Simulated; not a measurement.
## Polarisability and absorbance of two-dimensional NiHO2

Aim: how much light one layer of NiHO2 absorbs, and at which energies.

Main program and level: unnamed code; DFT, PBE, plane-wave PAW, default files, scalar-relativistic, independent-particle optical response without local fields.

## (1) The starting structure

The cell holds 4 atoms: 1 Ni, 2 O and 1 H. Its edges and angles: a = 3.032 Å, b = 3.032 Å, c = 29.902 Å, α = 90.0°, β = 90.0°, γ = 56.1°. It derives from NiHO2. One layer cut from layered NiHO2. Vacuum lies along c. The height across the vacuum is the one that the program set for its solve, not the one typed.

## (2) Relaxation

The structure was built or cut out here, so it is relaxed before any spectrum is computed.

This step: DFT, PBE, plane-wave PAW, default files, scalar-relativistic, relaxation.

Input file input.yaml:

```yaml
crystal:
  lattice:
    - [3.03225298, 0.0, 0.0]
    - [1.69054592, 2.51726293, 0.0]
    - [0.0, 0.0, 19.05109177]
  atoms:
    - { symbol: Ni, position: [0.64932007, 0.64932007, 0.47126522], spin: 1.0 }
    - { symbol: O, position: [0.0, 0.0, 0.52398571] }
    - { symbol: O, position: [0.29886798, 0.29886798, 0.41992344] }
    - { symbol: H, position: [0.03902618, 0.03902618, 0.58007656] }
  periodic: [true, true, false]
magnetization:
  spin_polarized: true
kpoints:
  mp_grid: { grid: [10, 10, 1] }
scf:
  occupations: { method: fermi_dirac, width: 0.05 }
hamiltonian:
  xc: pbe
  pseudopotentials: { kind: paw }
output:
  forces: true
  stress: true
relax:
  f_tol: 0.02
  max_steps: 50
  cell: {}
```

Started as:

```bash
$ dft run input.yaml --threads 4 --pin off --max-ram 8192MiB --backend cpu --events-out ev --progress --plain --runs-dir out
```

Numbers of over 12 decimals in the logs are rounded to 6 here.

Log:

```text
Warning: crystal.periodic: the lattice vector that does not repeat stood 0.000° off the slab's normal, 19.051 Å along it as the deck builds it. The run solves the slab on a vector along the normal, 29.902 Å long, with every atom where it was (on the deck's vector they left 16.00 Å outside them, and the widest stretch free of ions among them is 1.07 Å). A fractional position that the run reports is one of the run's ce [...]
crystal.periodic: the lattice vector that does not repeat stood 0.000° off the slab's normal, 19.051 Å along it as the deck builds it. The run solves the slab on a vector along the normal, 29.902 Å long, with every atom where it was (on the deck's vector they left 16.00 Å outside them, and the widest stretch free of ions among them is 1.07 Å). A fractional position that the run reports is one of the run's cell, which [...]
Engine: dft, aarch64-unknown-linux-gnu
Pseudopotentials: kind: paw
Pseudopotential: Ni, paw, valence charge 18, recommended cutoff 420 eV (normal), Ni.paw
Pseudopotential: O, paw, valence charge 6, recommended cutoff 420 eV (normal), O.paw
Pseudopotential: H, paw, valence charge 1, recommended cutoff 420 eV (normal), H.paw
Functional definition: PBE
  parameter kappa = 0.804
  parameter beta = 0.066725
  exchange = pbe_x(kappa = kappa, mu = beta*pi^2/3)
  correlation = pbe_c(beta = beta)
Crystal: 4 atoms, lattice volume = 228.243 Å³
Basis set: ecut = 420 eV, 4407 PW (Γ), exchange–correlation on 48×48×400 points (8 copies of the dense FFT grid, shifted against one another)
Bands: 20, of which v1, the nominal top of the filled ones, is band 16 counted from 1 (15 counted from 0)
Symmetry: 2 space group operations
Space group: Cm (ITA 8), of the structure as read, at distance tolerance 6.1e-5 Å
Magnetic group: BNS 8.32 (UNI 39), of the structure as read, at distance tolerance 6.1e-5 Å
k-points: 31 of 100 (time reversal used)
Non-local potential: Ni, projectors of the file, l = 0: 3, l = 1: 2, l = 2: 3, l = 3: 1
Non-local potential: O, projectors of the file, l = 0: 2, l = 1: 2, l = 2: 1
Non-local potential: H, projectors of the file, l = 0: 2, l = 1: 1
PAW form: soft (Blöchl's): semilocal exchange-correlation on the pseudo side does not see the compensation charge
PAW one-centre angular grid: Ni, 590 points (default); XC on 64 Gauss nodes
PAW one-centre angular grid: O, 110 points (default); XC on 64 Gauss nodes
PAW one-centre angular grid: H, 110 points (default); XC on 64 Gauss nodes
Initial density: superposition of atomic densities (neutral atoms: chi_scale 0, normalization atom)
Starting moments: Σ|m| = 1 μB on 1 of 4 sites
Initial wavefunctions: pseudopotential atomic-orbital guess
Functional: x = pbe(κ = 0.804, μ = 0.219515), c = pbe(β = 0.066725)
SCF iter   1: F=—  HF=-6990.039972 eV  |F-HF|=—  |Δ(HF+E_count)|=         —  Δρ=3.92e-2 (↑3.92e-2 ↓3.86e-2)  dr2=1.31e1  dr2_m=3.79e-1  M=1.037 μB ∫|m|=1.060 μB  β_m=0.30  ethr=3.10e-3  ⟨swp⟩=10.9  Hψ=8646  notcnv=0
Mixer restart at iter 1: flushing history
preconditioner: auto → LDOS  [metal: Δε(μ)=0.097 eV  Ē_g=12.416 eV  σ=0.050 eV  W_gap=0.41  n_scr=18 (ndim 8)  ℏωp=11.8 eV  f_vac=0.803  D(μ)=1.13/eV (n_scr^D=8)]
spin=Collinear: LDOS preconditioning applied to the charge; magnetization (m = ρ↑ − ρ↓) channel mixes plain (no charge-response kernel on spin).
SCF iter   2: F=—  HF=-6988.225209 eV  |F-HF|=—  |Δ(HF+E_count)|=    1.81e0  Δρ=2.43e-2 (↑2.43e-2 ↓2.35e-2)  dr2=3.86e0  dr2_m=1.39e-1  M=1.000 μB ∫|m|=1.033 μB  β_m=0.41  ethr=3.10e-3  ⟨swp⟩=3.8  Hψ=3065  notcnv=0
SCF iter   3: F=—  HF=-6987.771679 eV  |F-HF|=—  |Δ(HF+E_count)|=   4.54e-1  Δρ=1.02e-2 (↑1.02e-2 ↓6.09e-3)  dr2=1.12e0  dr2_m=4.55e-2  M=0.893 μB ∫|m|=0.955 μB  β_m=0.56  ethr=3.10e-3  ⟨swp⟩=4.1  Hψ=2844  notcnv=0  defer=2
SCF iter   4: F=—  HF=-6987.748947 eV  |F-HF|=—  |Δ(HF+E_count)|=   2.27e-2  Δρ=4.77e-3 (↑4.77e-3 ↓3.63e-3)  dr2=1.34e-1  dr2_m=1.39e-2  M=1.000 μB ∫|m|=1.026 μB  β_m=0.59  ethr=3.10e-3  ⟨swp⟩=3.1  Hψ=1757  notcnv=0  defer=1
SCF iter   5: F=—  HF=-6987.779347 eV  |F-HF|=—  |Δ(HF+E_count)|=         —  Δρ=2.92e-3 (↑2.92e-3 ↓2.87e-3)  dr2=3.80e-2  dr2_m=1.43e-2  M=1.000 μB ∫|m|=1.022 μB  β_m=0.59  ethr=4.33e-4  ⟨swp⟩=4.0  Hψ=2438  notcnv=0  defer=7
SCF iter   6: F=—  HF=-6987.790293 eV  |F-HF|=—  |Δ(HF+E_count)|=   1.09e-2  Δρ=2.01e-3 (↑2.01e-3 ↓1.24e-3)  dr2=2.14e-2  dr2_m=4.82e-3  M=1.000 μB ∫|m|=1.026 μB  β_m=0.80  ethr=1.22e-4  ⟨swp⟩=3.8  Hψ=2063  notcnv=0  defer=3
SCF iter   7: F=—  HF=-6987.791706 eV  |F-HF|=—  |Δ(HF+E_count)|=   1.41e-3  Δρ=5.44e-4 (↑5.44e-4 ↓2.66e-4)  dr2=1.41e-3  dr2_m=2.77e-4  M=0.999 μB ∫|m|=1.028 μB  β_m=0.87  ethr=6.91e-5  ⟨swp⟩=3.0  Hψ=2044  notcnv=0
SCF iter   8: F=—  HF=-6987.791835 eV  |F-HF|=—  |Δ(HF+E_count)|=   1.29e-4  Δρ=1.90e-4 (↑1.90e-4 ↓6.57e-5)  dr2=1.31e-4  dr2_m=1.54e-5  M=0.998 μB ∫|m|=1.029 μB  β_m=0.93  ethr=4.55e-6  ⟨swp⟩=2.7  Hψ=2308  notcnv=0
SCF iter   9: F=—  HF=-6987.791923 eV  |F-HF|=—  |Δ(HF+E_count)|=   8.84e-5  Δρ=7.55e-5 (↑5.48e-5 ↓7.55e-5)  dr2=2.85e-5  dr2_m=1.11e-6  M=0.999 μB ∫|m|=1.030 μB  β_m=0.91  ethr=4.21e-7  ⟨swp⟩=3.3  Hψ=2692  notcnv=0  defer=1
SCF iter  10: F=—  HF=-6987.791905 eV  |F-HF|=—  |Δ(HF+E_count)|=   1.84e-5  Δρ=3.73e-5 (↑3.73e-5 ↓2.79e-5)  dr2=7.81e-6  dr2_m=1.66e-7  M=0.999 μB ∫|m|=1.030 μB  β_m=0.76  ethr=9.19e-8  ⟨swp⟩=2.8  Hψ=2676  notcnv=0
SCF iter  11: F=—  HF=-6987.791904 eV  |F-HF|=—  |Δ(HF+E_count)|=   8.98e-7  Δρ=1.44e-5 (↑1.31e-5 ↓1.44e-5)  dr2=1.78e-6  dr2_m=8.80e-8  M=0.999 μB ∫|m|=1.030 μB  β_m=0.88  ethr=2.52e-8  ⟨swp⟩=2.9  Hψ=2491  notcnv=0
SCF iter  12: F=—  HF=-6987.791905 eV  |F-HF|=—  |Δ(HF+E_count)|=   6.44e-7  Δρ=3.51e-6 (↑3.51e-6 ↓1.83e-6)  dr2=2.01e-7  dr2_m=5.01e-9  M=0.999 μB ∫|m|=1.030 μB  β_m=0.87  ethr=5.73e-9  ⟨swp⟩=2.5  Hψ=2097  notcnv=0
SCF iter  13: F=-6987.791905 eV  HF=-6987.791905 eV  |F-HF|=2.40e-8  |Δ(HF+E_count)|=   5.69e-8  Δρ=8.28e-7 (↑8.28e-7 ↓7.11e-7)  dr2=3.23e-9  dr2_m=2.49e-10  M=0.999 μB ∫|m|=1.030 μB  ethr=3.23e-10  ⟨swp⟩=3.9  Hψ=5525  notcnv=0
SCF 1 converged in 13 iterations: F = -6987.791905 eV  dr2 = 3.23e-9
  greatest PAW one-centre occupation: 1.001 electrons in one spin orbital (limit 2), on the Ni atom at site 0 (counted from 0), in its partial waves of l = 1
relax step   1: F+E_penalty+E_count = -6987.79190462 eV  Δ(F+E_penalty+E_count) = +0.000e0 eV  max|allowed force component| = 4.045e0 eV/Å  Δτ_max = 0.0000 Å  P = -0.183 N/m  Ω = 228.243 Å³  fix = [c, alpha, beta]  reactions: c +0.000 N/m; alpha +0.000, beta +0.000 N/m/rad  (13 SCF iters, dr2 threshold 1.00e-7 eV, accepted)
[...]
relax step  14: F+E_penalty+E_count = -6988.21947675 eV  Δ(F+E_penalty+E_count) = -1.169e-3 eV  max|allowed force component| = 2.016e-2 eV/Å  Δτ_max = 0.0185 Å  P = +0.010 N/m  Ω = 224.127 Å³  energy of the carried Pulay correction = +3.400e-3 eV  fix = [c, alpha, beta]  reactions: c +0.000 N/m; alpha +0.000, beta +0.000 N/m/rad  (8 SCF iters, dr2 threshold 1.31e-7 eV, accepted)
relax step  15: F+E_penalty+E_count = -6988.21968999 eV  Δ(F+E_penalty+E_count) = -2.132e-4 eV  max|allowed force component| = 2.503e-2 eV/Å  Δτ_max = 0.0043 Å  P = -0.019 N/m  Ω = 223.888 Å³  energy of the carried Pulay correction = +3.599e-3 eV  fix = [c, alpha, beta]  reactions: c +0.000 N/m; alpha +0.000, beta +0.000 N/m/rad  (7 SCF iters, dr2 threshold 2.54e-8 eV, accepted)
relax step  16: F+E_penalty+E_count = -6988.21971924 eV  Δ(F+E_penalty+E_count) = -2.924e-5 eV  max|allowed force component| = 2.562e-3 eV/Å  Δτ_max = 0.0026 Å  P = -0.011 N/m  Ω = 223.897 Å³  energy of the carried Pulay correction = +3.591e-3 eV  fix = [c, alpha, beta]  reactions: c +0.000 N/m; alpha +0.000, beta +0.000 N/m/rad  (7 SCF iters, dr2 threshold 3.92e-8 eV, accepted)
relax step  17: F+E_penalty+E_count = -6988.21666835 eV  Δ(F+E_penalty+E_count) = +3.051e-3 eV  max|allowed force component| = 2.171e-3 eV/Å  Δτ_max = 0.0000 Å  P = -0.080 N/m  Ω = 223.897 Å³  fix = [c, alpha, beta]  reactions: c -0.000 N/m; alpha -0.000, beta -0.000 N/m/rad  stress off target by 1.09e-1 N/m on what of the cell is left free  SCF on the basis re-selected at this cell (its energy is not comparable with the rows above)  (10 SCF iters)
relax step  18: F+E_penalty+E_count = -6988.21692611 eV  Δ(F+E_penalty+E_count) = -2.578e-4 eV  max|allowed force component| = 2.222e-3 eV/Å  Δτ_max = 0.0011 Å  P = +0.001 N/m  Ω = 223.618 Å³  energy of the carried Pulay correction = +2.357e-4 eV  fix = [c, alpha, beta]  reactions: c -0.000 N/m; alpha -0.000, beta -0.000 N/m/rad  (6 SCF iters, dr2 threshold 1.76e-8 eV, accepted)
iter 1 solved again at ethr=4.66e-7 eV; its pass at ethr=3.10e-3 eV (dr2=1.44e-4 eV) is discarded
SCF iter   1: F=—  HF=-6988.216754 eV  |F-HF|=—  |Δ(HF+E_count)|=         —  Δρ=3.63e-6 (↑2.58e-6 ↓3.63e-6)  dr2=4.88e-8  dr2_m=2.66e-9  M=0.922 μB ∫|m|=0.962 μB  β_m=0.65  ethr=4.66e-7  ⟨swp⟩=5.3  Hψ=13941  notcnv=0
eigensolver tolerance schedule: the retry pair's looser diagonalisation over-reported the residual by 2956.43 of it (diagonalisation noise at 0.80 of the residual, at the tolerance the schedule requests for it); recorded, not acted on — ethr = c·dr2/N_el stays at c = 1.0e-1
preconditioner: auto → LDOS  [metal: Δε(μ)=0.050 eV  Ē_g=11.027 eV  σ=0.050 eV  W_gap=0.24  n_scr=14 (ndim 8)  ℏωp=11.9 eV  f_vac=0.823  D(μ)=0.84/eV (n_scr^D=6)]
spin=Collinear: LDOS preconditioning applied to the charge; magnetization (m = ρ↑ − ρ↓) channel mixes plain (no charge-response kernel on spin).
SCF iter   2: F=—  HF=-6988.216732 eV  |F-HF|=—  |Δ(HF+E_count)|=   2.21e-5  Δρ=2.03e-6 (↑1.27e-6 ↓2.03e-6)  dr2=1.47e-8  dr2_m=1.43e-9  M=0.922 μB ∫|m|=0.962 μB  β_m=0.39  ethr=1.57e-10  ⟨swp⟩=3.9  Hψ=3372  notcnv=0
SCF iter   3: F=—  HF=-6988.216732 eV  |F-HF|=—  |Δ(HF+E_count)|=   6.68e-8  Δρ=8.26e-7 (↑7.99e-7 ↓8.26e-7)  dr2=8.21e-10  dr2_m=3.20e-10  M=0.922 μB ∫|m|=0.962 μB  β_m=0.68  ethr=4.75e-11  ⟨swp⟩=2.8  Hψ=2386  notcnv=0
SCF iter   4: F=—  HF=-6988.216732 eV  |F-HF|=—  |Δ(HF+E_count)|=   2.00e-8  Δρ=5.09e-7 (↑2.91e-7 ↓5.09e-7)  dr2=6.18e-10  dr2_m=1.95e-10  M=0.922 μB ∫|m|=0.962 μB  β_m=0.74  ethr=2.65e-12  ⟨swp⟩=3.0  Hψ=2558  notcnv=0
SCF iter   5: F=—  HF=-6988.216732 eV  |F-HF|=—  |Δ(HF+E_count)|=   1.25e-8  Δρ=3.50e-7 (↑3.50e-7 ↓1.70e-7)  dr2=2.79e-10  dr2_m=9.75e-11  M=0.922 μB ∫|m|=0.962 μB  β_m=0.76  ethr=1.99e-12  ⟨swp⟩=3.3  Hψ=2675  notcnv=0
SCF iter   6: F=—  HF=-6988.216732 eV  |F-HF|=—  |Δ(HF+E_count)|=  2.59e-10  Δρ=2.06e-7 (↑1.15e-7 ↓2.06e-7)  dr2=7.62e-11  dr2_m=3.15e-11  M=0.922 μB ∫|m|=0.962 μB  β_m=0.70  ethr=1.00e-12  ⟨swp⟩=2.6  Hψ=2132  notcnv=0
SCF iter   7: F=—  HF=-6988.216732 eV  |F-HF|=—  |Δ(HF+E_count)|=  2.91e-10  Δρ=9.78e-8 (↑8.87e-8 ↓9.78e-8)  dr2=3.77e-11  dr2_m=6.49e-12  M=0.922 μB ∫|m|=0.962 μB  β_m=0.68  ethr=1.00e-12  ⟨swp⟩=2.5  Hψ=1988  notcnv=0
SCF iter   8: F=-6988.216732 eV  HF=-6988.216732 eV  |F-HF|=9.09e-13  |Δ(HF+E_count)|=  3.64e-12  Δρ=7.28e-8 (↑3.39e-8 ↓7.28e-8)  dr2=2.08e-11  dr2_m=2.65e-12  M=0.922 μB ∫|m|=0.962 μB  ethr=1.00e-12  ⟨swp⟩=6.9  Hψ=7101  notcnv=0
SCF 19 converged in 8 iterations: F = -6988.216732 eV  dr2 = 2.08e-11
relax step  19: F+E_penalty+E_count = -6988.21673183 eV  Δ(F+E_penalty+E_count) = +1.943e-4 eV  max|allowed force component| = 2.219e-3 eV/Å  Δτ_max = 0.0000 Å  P = -0.002 N/m  Ω = 223.618 Å³  fix = [c, alpha, beta]  reactions: c -0.000 N/m; alpha -0.000, beta -0.000 N/m/rad  stress off target by 9.04e-3 N/m on what of the cell is left free  SCF on the basis re-selected at this cell (its energy is not comparable with the rows above)  (8 SCF iters)
basis re-selected at this cell: Δ(F+E_penalty+E_count) = +1.943e-4 eV, ΔP = -0.003 N/m vs the last step (what re-selecting the basis moved, of the pressure what is left beyond the Pulay correction that the steps carried, after the strain that the cell walked since its last selection, with what the two solves' SCF thresholds leave and, on support functions, any second-order correction that the steps lacked; it is no m [...]
SCF converged after 8 iterations
Magnetization: 0.9218 μB (15.9609 up, 15.0391 down)
Absolute magnetization: 0.9627 μB (∫|ρ↑−ρ↓|, with the PAW one-centre terms)
Spin contamination: 0.0056 ħ² per cell (⟨S²⟩ above its minimum at these occupations)
Per-site moments (μB) at R_I (Å): [(0.626700, 0.760935), (0.00338051, 0.403673), (0.204790, 0.760935), (0.00227336, 0.403673)]
Free energy (F): -6988.216732 eV
Harris-Foulkes:  -6988.216732 eV  (|F-HF|=9.09e-13)
Internal energy: -6988.209922 eV  (E = F + TS)
E sigma→0 (E₀):  -6988.213327 eV
Entropy (-TS):   -0.006810 eV (-1.702 meV/atom)
Fermi energy:    -5.475345 eV
--- Per-component energies (eV) ---
  E_band       = -911.167541
  E_kinetic    = 638.020078
  E_local      = -80519.962877  (includes V_loc(G=0)·N_el)
  E_nonlocal   = 732.342516
  E_hartree    = 39566.555713
  E_xc         = -238.525969
  E_vxc        = -305.441323  (∫ρ·V_xc dr)
  E_paw        = -1942.209541  (= ΣΔE_a)
  E_vpaw       = -589.241323  (= ΣTr[D̂ρ^β])
  E_aug_tail   = 0.004025  (compensation charges beyond the density's cutoff)
  E_ewald      = 34775.566134
  E_smearing   = -0.006810  (= −TS)
  E_closure    = -0.000000  (closes the sum)
  Σ components = -6988.216732   (vs F -6988.216732, Δ=0.00e0)
--- Forces (eV/Å), atoms counted from 1 ---
  atom   1  Ni    -0.00221910    -0.00118278    -0.00097020
  atom   2  O      0.00003430     0.00001828     0.00205807
  atom   3  O      0.00200946     0.00107105    -0.00105592
  atom   4  H      0.00017394     0.00009271    -0.00003251
  max |Σ_I F_I| component: 1.39e-6 eV/Å
--- 2D stress c σ (N/m, compression-positive) ---
        0.001628       0.005688       0.000000
        0.005688      -0.006012      -0.000000
        0.000000      -0.000000      -0.000000
  P = ½ c Tr σ = -0.0022 N/m
--- Relaxed structure (17 steps of the walk, 16 accepted, 2 SCFs on fresh bases) ---
  F+E_penalty+E_count = -6988.21673183 eV   max|allowed force component| = 2.219e-3 eV/Å   (the final SCF, on the basis selected at the relaxed cell)
  cell:  # Å, volume = 223.6185 Å³
    - [3.024721, 0.034333, 0]
    - [1.714849, 2.491869, 0]
    - [0, 0, 29.902184]
  atoms:
    - { symbol: Ni, position: [0.598330, 0.598330, 0.298781] }
    - { symbol: O, position: [-0.00326178, -0.00326178, 0.341253] }
    - { symbol: O, position: [0.253353, 0.253353, 0.269419] }
    - { symbol: H, position: [0.138793, 0.138793, 0.361748] }
```

Run time: 1.8 min. Hardware: 4 threads of Arm Neoverse V2, shared host; peak memory 0.64 GiB; 6.9 min of CPU time.

With the open boundary the program solves in a cell lengthened to 29.9 Å along the normal; volumes below are of that cell.

Step by step:

| step | energy less that of the first step (eV) | largest force component (eV/Å) | volume (Å³) |
| --- | --- | --- | --- |
| 1 | 0.0000 | 4.0450 | 228.24 |
| 2 | -0.2481 | 2.2904 | 229.53 |
| 3 | -0.3133 | 1.4249 | 229.87 |
| 4 | -0.3403 | 0.2265 | 228.67 |
| 5 | -0.3481 | 0.0821 | 228.19 |
| 6 | -0.3610 | 1.1297 | 225.70 |
| 7 | -0.3707 | 0.1828 | 226.46 |
| 8 | -0.3995 | 0.2310 | 224.25 |
| 9 | -0.3950 | 1.0266 | 222.88 |
| 10 | -0.4171 | 0.1679 | 225.12 |
| 11 | -0.4227 | 0.4190 | 224.97 |
| 12 | -0.4264 | 0.0938 | 224.51 |
| 13 | -0.4264 | 0.0458 | 225.00 |
| 14 | -0.4276 | 0.0202 | 224.13 |
| 15 | -0.4278 | 0.0250 | 223.89 |
| 16 | -0.4278 | 0.0026 | 223.90 |
| 17* | -0.4248 | 0.0022 | 223.90 |
| 18 | -0.4250 | 0.0022 | 223.62 |
| 19* | -0.4248 | 0.0022 | 223.62 |

Relaxation steps marked * repeat the geometry before them on a plane-wave basis chosen anew for their cell, so energy and pressure can jump there. Relaxation step 9 was tried and not accepted.

The run keeps the 2 symmetry operations that it works with, so distortions that break them were not tested.

| cell as run | before | after | change |
| --- | --- | --- | --- |
| a (Å) | 3.032 | 3.025 | -0.2 % |
| b (Å) | 3.032 | 3.025 | -0.2 % |
| γ (°) | 56.12 | 54.81 | -2.3 % |

The atoms that moved most (Å, along periodic axes as changes of fractional coordinates times the final cell, across vacuum about the mean position):

| atom | dx | dy | dz | length |
| --- | --- | --- | --- | --- |
| H4 | 0.473 | 0.252 | -0.234 | 0.585 |
| Ni1 | -0.242 | -0.129 | -0.044 | 0.277 |
| O3 | -0.216 | -0.115 | 0.056 | 0.251 |
| O2 | -0.015 | -0.008 | 0.222 | 0.222 |

Final coordinates:

```xyz
4
Lattice="3.0247 0.0343 0.0000 1.7148 2.4919 0.0000 0.0000 0.0000 29.9022" Properties=species:S:1:pos:R:3
Ni    2.8358    1.5115    8.9342
O    -0.0155   -0.0082   10.2042
O     1.2008    0.6400    8.0562
H     0.6578    0.3506   10.8171
```

The relaxation ends with a largest force component of 0.0022 eV/Å.

[end of part 1 of 2]

[Logs are printed without paths, hosts, clocks, repeated set-up lines and the standing remarks that a program may print on its own settings, such as how far it seeks lower states.]

[Hosts, paths, dates, database ids (printed as entryN), source tags and the programs' standing remarks are cut or masked in the printed files.]
